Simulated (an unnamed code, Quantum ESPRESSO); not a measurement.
# Bands by layer and vacuum level of monolayer H-MoTe2, part 5 of 6

Wanted: the bands by layer, the work function or ionisation potential, and valence spectra of monolayer H-MoTe2.

From the literature, measured:
- Band energy, valence band maximum at K minus valence band top at Gamma: 0.615 eV (ARPES (He I, 21.2 eV); pristine exfoliated monolayer, measured at 30-40 K). “Direct Measurement of the Electronic Structure and band gap nature of atomic-layer-thick 2H-MoTe2”, 2020, arxiv:2001.05894.
- Spin–orbit splitting, valence band spin splitting at K: 212 meV (ARPES, Gaussian fit of EDC; pristine exfoliated monolayer, measured at 30-40 K). “Direct Measurement of the Electronic Structure and band gap nature of atomic-layer-thick 2H-MoTe2”, 2020, arxiv:2001.05894.

The unnamed code and Quantum ESPRESSO 7.5; DFT, PBE, plane-wave PAW, default files, scalar-relativistic (the session's first sound run).

So far. Step 4 (Bands by layer): The largest force component on a free atom is 0.131 eV/Å. The relaxation held a dispersion term that this run leaves out, so the two needn't agree; the term doesn't enter the levels.

## Step 9: Projected DOS and spectra

Level of this step: DFT, PBE, plane waves, ultrasoft GBRV pseudopotentials, scalar-relativistic (Quantum ESPRESSO).

projwfc.x splits the states by atom and shell, which the spectra need, since each shell has its own cross section.

Contents of projwfc.in:

```
&projwfc
  prefix = 'pes'
  outdir = './tmp'
  filpdos = 'pes'
  ngauss = 0
  degauss = 0.00882
  DeltaE = 0.05
  Emin = -28.61
  Emax = 13.39
/
```

The run is started by

```bash
$ OMP_NUM_THREADS=1 mpirun -n 8 projwfc.x -in projwfc.in > projwfc.out
```

The log of the run:

```text
[banner, memory and clock lines left out]
Program PROJWFC v.7.5 starts

          URL

     ./tmp/pes.save/

     IMPORTANT: XC functional enforced from input :
     Exchange-correlation= PBE
                           (   1   4   3   4   0   0   0)
     Any further DFT definition will be discarded
     Please, verify this is what you really want

     negative rho (up, down):  2.222E-03 0.000E+00

     Gaussian broadening (read from input): ngauss,degauss=   0    0.008820

     Calling projwave ....
     one sub-group per band group will be used

     linear algebra parallelized on   4 procs

  Problem Sizes
  natomwfc =           21
  nx       =           11
  nbnd     =           21
  nkstot   =           19
  npwx     =          736
  nkb      =           44

     Atomic states used for projection
     (read from pseudopotential files):

     state #   1: atom   1 (Te ), wfc  1 (l=0 m= 1)
     state #   2: atom   1 (Te ), wfc  2 (l=1 m= 1)
     state #   3: atom   1 (Te ), wfc  2 (l=1 m= 2)
     state #   4: atom   1 (Te ), wfc  2 (l=1 m= 3)
     state #   5: atom   2 (Mo ), wfc  1 (l=0 m= 1)
     state #   6: atom   2 (Mo ), wfc  2 (l=1 m= 1)
     state #   7: atom   2 (Mo ), wfc  2 (l=1 m= 2)
     state #   8: atom   2 (Mo ), wfc  2 (l=1 m= 3)
     state #   9: atom   2 (Mo ), wfc  3 (l=2 m= 1)
     state #  10: atom   2 (Mo ), wfc  3 (l=2 m= 2)
     state #  11: atom   2 (Mo ), wfc  3 (l=2 m= 3)
     state #  12: atom   2 (Mo ), wfc  3 (l=2 m= 4)
     state #  13: atom   2 (Mo ), wfc  3 (l=2 m= 5)
     state #  14: atom   2 (Mo ), wfc  4 (l=0 m= 1)
     state #  15: atom   2 (Mo ), wfc  5 (l=1 m= 1)
     state #  16: atom   2 (Mo ), wfc  5 (l=1 m= 2)
     state #  17: atom   2 (Mo ), wfc  5 (l=1 m= 3)
     state #  18: atom   3 (Te ), wfc  1 (l=0 m= 1)
     state #  19: atom   3 (Te ), wfc  2 (l=1 m= 1)
     state #  20: atom   3 (Te ), wfc  2 (l=1 m= 2)
     state #  21: atom   3 (Te ), wfc  2 (l=1 m= 3)

 k =   0.0000000000  0.0000000000  0.0000000000
==== e(   1) =   -59.99489 eV ====
     psi = 0.972*[#   5]+0.010*[#   2]+0.010*[#  19]+0.005*[#  14]+0.001*[#   1]
          +0.001*[#  18]
    |psi|^2 = 1.000
==== e(   2) =   -34.15881 eV ====
     psi = 0.984*[#   6]+0.005*[#  15]+0.003*[#   2]+0.003*[#  19]+0.002*[#   1]
          +0.002*[#  18]
    |psi|^2 = 1.000
==== e(   3) =   -34.02258 eV ====
     psi = 0.495*[#   7]+0.495*[#   8]+0.005*[#  16]+0.005*[#  17]
    |psi|^2 = 1.000
==== e(   4) =   -34.02258 eV ====
     psi = 0.495*[#   7]+0.495*[#   8]+0.005*[#  16]+0.005*[#  17]
    |psi|^2 = 1.000
==== e(   5) =   -11.97792 eV ====
     psi = 0.361*[#  14]+0.310*[#   1]+0.310*[#  18]+0.009*[#   5]+0.004*[#   9]
          +0.003*[#   2]+0.003*[#  19]
    |psi|^2 = 1.000
==== e(   6) =   -11.04774 eV ====
     psi = 0.451*[#  15]+0.269*[#   1]+0.269*[#  18]+0.009*[#   6]
    |psi|^2 = 0.999
==== e(   7) =    -4.33388 eV ====
     psi = 0.311*[#   2]+0.311*[#  19]+0.191*[#   9]+0.082*[#  14]+0.038*[#   1]
          +0.038*[#  18]+0.016*[#   5]
    |psi|^2 = 0.987
==== e(   8) =    -1.12001 eV ====
     psi = 0.495*[#   2]+0.495*[#  19]+0.007*[#   6]
    |psi|^2 = 0.996
==== e(   9) =    -0.90702 eV ====
     psi = 0.385*[#  12]+0.385*[#  13]+0.055*[#   3]+0.055*[#   4]+0.055*[#  20]
          +0.055*[#  21]+0.001*[#  16]+0.001*[#  17]
    |psi|^2 = 0.992
==== e(  10) =    -0.90702 eV ====
     psi = 0.385*[#  12]+0.385*[#  13]+0.055*[#   3]+0.055*[#   4]+0.055*[#  20]
          +0.055*[#  21]+0.001*[#  16]+0.001*[#  17]
    |psi|^2 = 0.992
==== e(  11) =    -0.12618 eV ====
     psi = 0.385*[#  10]+0.385*[#  11]+0.055*[#   3]+0.055*[#   4]+0.055*[#  20]
          +0.055*[#  21]
    |psi|^2 = 0.990
==== e(  12) =    -0.12618 eV ====
     psi = 0.385*[#  10]+0.385*[#  11]+0.055*[#   3]+0.055*[#   4]+0.055*[#  20]
          +0.055*[#  21]
    |psi|^2 = 0.990
==== e(  13) =     0.19328 eV ====
     psi = 0.743*[#   9]+0.108*[#   2]+0.108*[#  19]+0.005*[#   1]+0.005*[#  18]
          +0.002*[#   5]
    |psi|^2 = 0.972
==== e(  14) =     3.85772 eV ====
     psi = 0.192*[#   3]+0.192*[#   4]+0.192*[#  20]+0.192*[#  21]+0.105*[#  10]
          +0.105*[#  11]
    |psi|^2 = 0.977
==== e(  15) =     3.85772 eV ====
     psi = 0.192*[#   3]+0.192*[#   4]+0.192*[#  20]+0.192*[#  21]+0.105*[#  10]
          +0.105*[#  11]
    |psi|^2 = 0.977
==== e(  16) =     4.12186 eV ====
     psi = 0.187*[#   3]+0.187*[#   4]+0.187*[#  20]+0.187*[#  21]+0.107*[#  12]
          +0.107*[#  13]+0.015*[#  16]+0.015*[#  17]
    |psi|^2 = 0.991
[...]
psi = 0.187*[#   3]+0.187*[#   4]+0.187*[#  20]+0.187*[#  21]+0.107*[#  12]
          +0.107*[#  13]+0.015*[#  16]+0.015*[#  17]
[...]
psi = 0.051*[#  14]+0.015*[#   9]+0.015*[#   1]+0.015*[#  18]+0.008*[#   2]
          +0.008*[#  19]
[...]
psi = 0.035*[#  15]+0.013*[#   1]+0.013*[#  18]
[...]
psi = 0.114*[#  14]+0.031*[#   1]+0.031*[#  18]+0.018*[#   9]+0.016*[#   2]
          +0.016*[#  19]
[...]
psi = 0.304*[#  14]+0.075*[#   1]+0.075*[#  18]+0.030*[#   2]+0.030*[#  19]

[...]
k =   0.0000000000  0.0962250449  0.0000000000
[...]
+0.002*[#  14]
[...]
+0.002*[#  18]
[...]
psi = 0.494*[#   7]+0.494*[#   8]+0.005*[#  16]+0.005*[#  17]
[...]
+0.010*[#   5]+0.004*[#   9]+0.003*[#   2]+0.003*[#  19]+0.002*[#   3]
          +0.002*[#   4]+0.002*[#  20]+0.002*[#  21]
[...]
+0.003*[#  11]
[...]
+0.037*[#  18]+0.015*[#   5]+0.003*[#  16]+0.003*[#  17]+0.002*[#  12]
          +0.002*[#  13]+0.001*[#   3]+0.001*[#   4]+0.001*[#  20]+0.001*[#  21]

[...]
+0.010*[#   4]+0.010*[#  20]+0.010*[#  21]+0.004*[#   6]+0.001*[#  15]

[...]
+0.062*[#  21]+0.013*[#  14]+0.007*[#   1]+0.007*[#  18]+0.002*[#   9]
          +0.002*[#  16]+0.002*[#  17]+0.001*[#   2]+0.001*[#  19]
[...]
+0.058*[#  21]+0.003*[#  16]+0.003*[#  17]
[...]
+0.062*[#  21]
[...]
+0.063*[#   4]+0.063*[#  20]+0.063*[#  21]+0.006*[#  15]+0.002*[#   6]

[...]
+0.006*[#   1]+0.006*[#  18]+0.003*[#  16]+0.003*[#  17]+0.001*[#   5]

[...]
+0.138*[#  11]+0.025*[#   1]+0.025*[#  18]+0.015*[#  15]+0.002*[#   2]
          +0.002*[#  19]
[...]
+0.124*[#  13]+0.028*[#  14]+0.018*[#   1]+0.018*[#  18]+0.009*[#   2]
          +0.009*[#  19]+0.005*[#   9]+0.005*[#  16]+0.005*[#  17]
[...]
+0.010*[#  21]+0.008*[#   1]+0.008*[#  18]+0.007*[#  14]
[...]
+0.011*[#  18]+0.007*[#  14]
[...]
+0.142*[#  21]+0.012*[#  16]+0.012*[#  17]
[...]
+0.002*[#  20]+0.002*[#  21]+0.001*[#  12]+0.001*[#  13]
[...]
k =   0.0000000000  0.3849001794  0.0000000000
[...]
+0.001*[#   1]+0.001*[#  18]+0.001*[#   2]+0.001*[#  19]
[...]
+0.001*[#  16]+0.001*[#  17]+0.001*[#   1]+0.001*[#  18]
[...]
+0.001*[#   4]+0.001*[#  20]+0.001*[#  21]
[...]
+0.002*[#   2]+0.002*[#  19]
[...]
+0.015*[#  18]+0.003*[#   6]
[...]
+0.003*[#   7]+0.003*[#   8]
[...]
+0.009*[#  15]+0.005*[#   6]
[...]
+0.129*[#  21]+0.029*[#  16]+0.029*[#  17]
[...]
+0.004*[#   1]+0.004*[#  18]+0.003*[#  16]+0.003*[#  17]
[...]
+0.102*[#  21]+0.007*[#  16]+0.007*[#  17]
[...]
+0.001*[#   1]+0.001*[#  18]
[...]
+0.002*[#   3]+0.002*[#   4]+0.002*[#  20]+0.002*[#  21]
[...]
k =   0.0000000000  0.4811252243  0.0000000000
[...]
+0.003*[#  17]+0.001*[#   1]+0.001*[#  18]
[...]
+0.001*[#   4]+0.001*[#  20]+0.001*[#  21]
[...]
+0.006*[#  16]+0.006*[#  17]+0.002*[#   1]+0.002*[#  18]
[...]
+0.002*[#   3]+0.002*[#   4]+0.002*[#  20]+0.002*[#  21]
[...]
k =   0.0000000000 -0.5773502691  0.0000000000
[...]
k =   0.0833333333  0.1443375673  0.0000000000
[...]
psi = 0.494*[#   7]+0.494*[#   8]+0.005*[#  16]+0.005*[#  17]
[...]
k =   0.0833333333  0.2405626121  0.0000000000
[...]
psi = 0.494*[#   7]+0.494*[#   8]+0.004*[#  16]+0.004*[#  17]
[...]
k =   0.0833333333  0.3367876570  0.0000000000
[...]
psi = 0.494*[#   7]+0.494*[#   8]+0.004*[#  16]+0.004*[#  17]
[...]
k =   0.0833333333  0.4330127018  0.0000000000
[...]
k =   0.0833333333  0.5292377467  0.0000000000
[...]
k =   0.1666666667  0.2886751346  0.0000000000
[...]
psi = 0.494*[#   7]+0.494*[#   8]+0.004*[#  16]+0.004*[#  17]
[...]
k =   0.1666666667  0.3849001794  0.0000000000
[...]
k =   0.1666666667  0.4811252243  0.0000000000
[...]
k =   0.1666666667  0.5773502691  0.0000000000
[...]
+0.011*[#  21]+0.002*[#  14]+0.001*[#   1]+0.001*[#  18]
[...]
+0.105*[#  21]+0.016*[#  15]+0.003*[#   1]+0.003*[#  18]
[...]
+0.008*[#   5]+0.008*[#  19]+0.002*[#   1]+0.002*[#  18]
[...]
k =   0.2500000000  0.4330127018  0.0000000000
[...]
+0.001*[#  21]+0.001*[#  16]+0.001*[#  17]
[...]
+0.005*[#   3]+0.005*[#   4]+0.005*[#  20]+0.005*[#  21]
[...]
+0.023*[#  15]+0.003*[#   6]
[...]
+0.002*[#   2]+0.002*[#  19]+0.001*[#   1]+0.001*[#  18]
[...]
+0.006*[#  17]+0.005*[#  14]
[...]
+0.009*[#  16]+0.009*[#  17]
[...]
+0.021*[#  19]+0.009*[#   5]+0.002*[#   9]
[...]
k =   0.2500000000  0.5292377467  0.0000000000
[...]
+0.004*[#  21]+0.002*[#  16]+0.002*[#  17]
[...]
+0.001*[#  18]+0.001*[#  16]+0.001*[#  17]
[...]
+0.001*[#   3]+0.001*[#   4]+0.001*[#  20]+0.001*[#  21]
[...]
+0.001*[#   7]+0.001*[#   8]
[...]
+0.004*[#   2]+0.004*[#  19]
[...]
+0.002*[#  16]+0.002*[#  17]
[...]
+0.005*[#  20]+0.005*[#  21]+0.002*[#   1]+0.002*[#  18]
[...]
+0.009*[#  19]+0.007*[#   5]+0.004*[#   9]+0.001*[#   1]+0.001*[#  18]

[...]
+0.024*[#  20]+0.024*[#  21]+0.018*[#  12]+0.018*[#  13]+0.008*[#   5]
          +0.007*[#   2]+0.007*[#  19]+0.002*[#   1]+0.002*[#  18]+0.001*[#   9]

[...]
+0.002*[#   3]+0.002*[#   4]+0.002*[#  20]+0.002*[#  21]+0.001*[#   1]
[...]
+0.015*[#   2]+0.015*[#  19]+0.004*[#  12]+0.004*[#  13]+0.002*[#   3]
          +0.002*[#   4]+0.002*[#  20]+0.002*[#  21]+0.002*[#   9]
[...]
k =   0.3333333333  0.5773502691  0.0000000000
[...]
+0.002*[#  18]
[...]
+0.002*[#  21]
[...]
+0.026*[#  13]+0.004*[#   2]+0.004*[#  19]+0.003*[#   7]+0.003*[#   8]

[...]
psi = 0.431*[#   1]+0.431*[#  18]+0.069*[#  10]+0.069*[#  11]
[...]
+0.153*[#  21]
[...]
+0.149*[#  14]+0.005*[#   5]
[...]
+0.113*[#  17]+0.041*[#  12]+0.041*[#  13]+0.004*[#   7]+0.004*[#   8]

[...]
+0.006*[#   6]
[...]
+0.050*[#  18]+0.018*[#  16]+0.018*[#  17]+0.003*[#   7]+0.003*[#   8]

[...]
+0.033*[#  18]
[...]
+0.042*[#  21]+0.014*[#  16]+0.014*[#  17]
[...]
==== e(  14) =     1.88671 eV ====
     psi = 0.825*[#   9]+0.067*[#  14]+0.024*[#   3]+0.024*[#   4]+0.024*[#  20]
          +0.024*[#  21]
    |psi|^2 = 0.989
==== e(  15) =     2.50535 eV ====
     psi = 0.281*[#  10]+0.281*[#  11]+0.092*[#   3]+0.092*[#   4]+0.092*[#  20]
          +0.092*[#  21]
    |psi|^2 = 0.930
==== e(  16) =     3.28699 eV ====
     psi = 0.337*[#  12]+0.337*[#  13]+0.141*[#   2]+0.141*[#  19]+0.011*[#  16]
          +0.011*[#  17]+0.003*[#   1]+0.003*[#  18]
    |psi|^2 = 0.987
==== e(  17) =     4.84386 eV ====
     psi = 0.249*[#  10]+0.249*[#  11]+0.209*[#   2]+0.209*[#  19]+0.036*[#   1]
          +0.036*[#  18]
    |psi|^2 = 0.989
==== e(  18) =     5.79254 eV ====
     psi = 0.220*[#  16]+0.220*[#  17]+0.046*[#  12]+0.046*[#  13]+0.024*[#   3]
          +0.024*[#   4]+0.024*[#  20]+0.024*[#  21]
    |psi|^2 = 0.629
==== e(  19) =     5.81194 eV ====
     psi = 0.498*[#  14]+0.037*[#   3]+0.037*[#   4]+0.037*[#  20]+0.037*[#  21]
          +0.014*[#   5]+0.009*[#   9]
    |psi|^2 = 0.669
==== e(  20) =     8.01629 eV ====
     psi = 0.057*[#  15]+0.004*[#   3]+0.004*[#   4]+0.004*[#  20]+0.004*[#  21]

    |psi|^2 = 0.073
==== e(  21) =     9.05861 eV ====
     psi = 0.187*[#  16]+0.187*[#  17]+0.032*[#   1]+0.032*[#  18]+0.021*[#   2]
          +0.021*[#  19]+0.008*[#  12]+0.008*[#  13]
    |psi|^2 = 0.495

Lowdin Charges:

     Atom #   1: total charge =   5.4379, s =  1.5766,
     Atom #   1: total charge =   5.4379, p =  3.8613, pz=  1.4495, px=  1.2059, py=  1.2059,
     Atom #   1: total charge =   5.4379, d =  0.0000, dz2=  0.0000, dxz=  0.0000, dyz=  0.0000, dx2-y2=  0.0000, dxy=  0.0000,
     Atom #   2: total charge =  15.0012, s =  2.4138,
     Atom #   2: total charge =  15.0012, p =  7.3223, pz=  2.4796, px=  2.4213, py=  2.4213,
     Atom #   2: total charge =  15.0012, d =  5.2651, dz2=  1.0786, dxz=  1.0388, dyz=  1.0388, dx2-y2=  1.0544, dxy=  1.0544,
     Atom #   3: total charge =   5.4379, s =  1.5766,
     Atom #   3: total charge =   5.4379, p =  3.8613, pz=  1.4495, px=  1.2059, py=  1.2059,
     Atom #   3: total charge =   5.4379, d =  0.0000, dz2=  0.0000, dxz=  0.0000, dyz=  0.0000, dx2-y2=  0.0000, dxy=  0.0000,
     Spilling Parameter:   0.0047
```

Hardware: 8 MPI ranks of Arm Neoverse N1, shared host.

This step gave:

- gap from the DOS mesh: 1.148 eV
- share of occupied states in no projected shell: 0.0069 of the occupied states in the window

The DOS has structure finer than the step of the table below, so its rows give means over 1 eV, whole bins alone (the curve runs from -14.5 to 5.93 eV). Peaks (eV: height): total -3.4: 5.58, -1.3: 5.01, 1.8: 5.04, 2.2: 5.02; Te 5p -4.5: 2.42, -3.4: 3.21, -1.3: 2.49, 3.4: 2.48; Mo 4d -0.6: 2.27, 1.4: 3.46, 1.8: 3.39, 2.2: 2.46; Te 5s -10.7: 2.59, -10.5: 2.59, -3.4: 0.424; Mo 5p -11.6: 0.560, -11.1: 0.519, -10.7: 0.620, -1.3: 0.289.

DOS against E, zero at the valence-band maximum; means over each step; values in states/eV/cell:

```csv
E (eV),total,Te 5p,Mo 4d,Te 5s,Mo 5p,Mo 5s
-13,0.112,0.00184,6.2e-4,0.0670,0.00783,0.0347
-12,0.834,0.0238,0.0118,0.480,0.214,0.104
-11,2.21,0.0518,0.126,1.51,0.461,0.0568
-10,0.845,0.00797,0.0950,0.682,0.0574,0.00197
-9,0,0,0,0,0,0
-8,0,0,0,0,0,0
-7,0,0,0,0,0,0
-6,0.0358,0.0245,0.00377,2.1e-4,0.00289,0.00422
-5,1.73,1.14,0.314,0.0417,0.0958,0.122
-4,1.83,1.17,0.445,0.0694,0.0897,0.0436
-3,3.02,1.74,0.875,0.156,0.161,0.0735
-2,2.82,1.51,1.12,0.0704,0.0808,0.0180
-1,3.39,1.56,1.58,0.0603,0.133,0.0122
0,1.17,0.411,0.691,0.00332,0.0366,0.0153
1,1.29,0.333,0.884,0.00879,0.00873,0.0178
2,3.71,1.18,2.22,0.0861,0.0468,0.0352
3,1.93,1.04,0.711,0.0531,0.0230,0.00338
4,1.81,0.578,0.492,0.0469,0.0326,0.174
5,1.92,0.110,0.0658,0.0295,0.144,0.266
```

(Part 5 of 6 ends here.)

[Logs are printed without paths, hosts, clocks, repeated set-up lines and the standing remarks that a program may print on its own settings, such as how far it seeks lower states.]

[Hosts, paths, dates, database ids (printed as entryN), source tags and the programs' standing remarks are cut or masked in the printed files.]

[Maps of the electrostatic potential energy from the unnamed code leave out the sawtooth potential of an applied field or a dipole correction, so their vacuum need not be flat; work functions include it.]
